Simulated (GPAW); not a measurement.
Two runs on MoS2.

The database entry behind the starting cell differs from later determinations by our own check (about 0.3 % long), so it need not match the best structure at ambient conditions.

The cell holds 3 atoms: 1 Mo and 2 S. Its edges and angles: a = 3.169 Å, b = 3.169 Å, c = 14.100 Å, α = 90.0°, β = 90.0°, γ = 120.0°. It derives from MoS2. Vacuum lies along c.

```xyz
3
Lattice="3.1690 0.0000 0.0000 -1.5845 2.7444 0.0000 0.0000 0.0000 14.1000" Properties=species:S:1:pos:R:3
Mo    1.5845    0.9148    7.0500
S     0.0000    1.8296    5.4849
S     0.0000    1.8296    8.6151
```

The first (GPAW, one-shot HSE06 on PBE, PAW, 12×12×1 mesh, static) moved the gap on the mesh from 1.71 eV to 2.23 eV.

What gap does the second give (GPAW, GLLB-SC on GLLB-SC, PAW, 12×12×1 mesh, static)?

2.35 eV, that is +0.12 eV from the first. The hybrid holds a fixed share of exchange, while G0W0 computes the screening of this system.

Wall times in the study that this comes from, which may hold more runs than are used here (GPAW, MoS2, 3 atoms, k-mesh 12×12×1, cutoff 450 eV), all on 4 MPI ranks of Arm Neoverse V2, shared host:

| run | level | wall time |
| --- | --- | --- |
| SCF | PBE | 6.7 s |
| hybrid levels | HSE06 on PBE | 4.5 s |
| SCF | GLLB-SC | 7.4 s |

Each time is that of one step. Some steps read the files of earlier runs, which need not all be listed here.

[Paths, hosts, dates, memory and timing lines, banners, echoed tables and standing remarks are left out of the program output.]

[Logs are printed without paths, hosts, clocks, repeated set-up lines and the standing remarks that a program may print on its own settings, such as how far it seeks lower states.]

[Runs of the session that timed out or met a known fault of the program may be left out.]

[Hosts, paths, dates, database ids (printed as entryN), source tags and the programs' standing remarks are cut or masked in the printed files.]
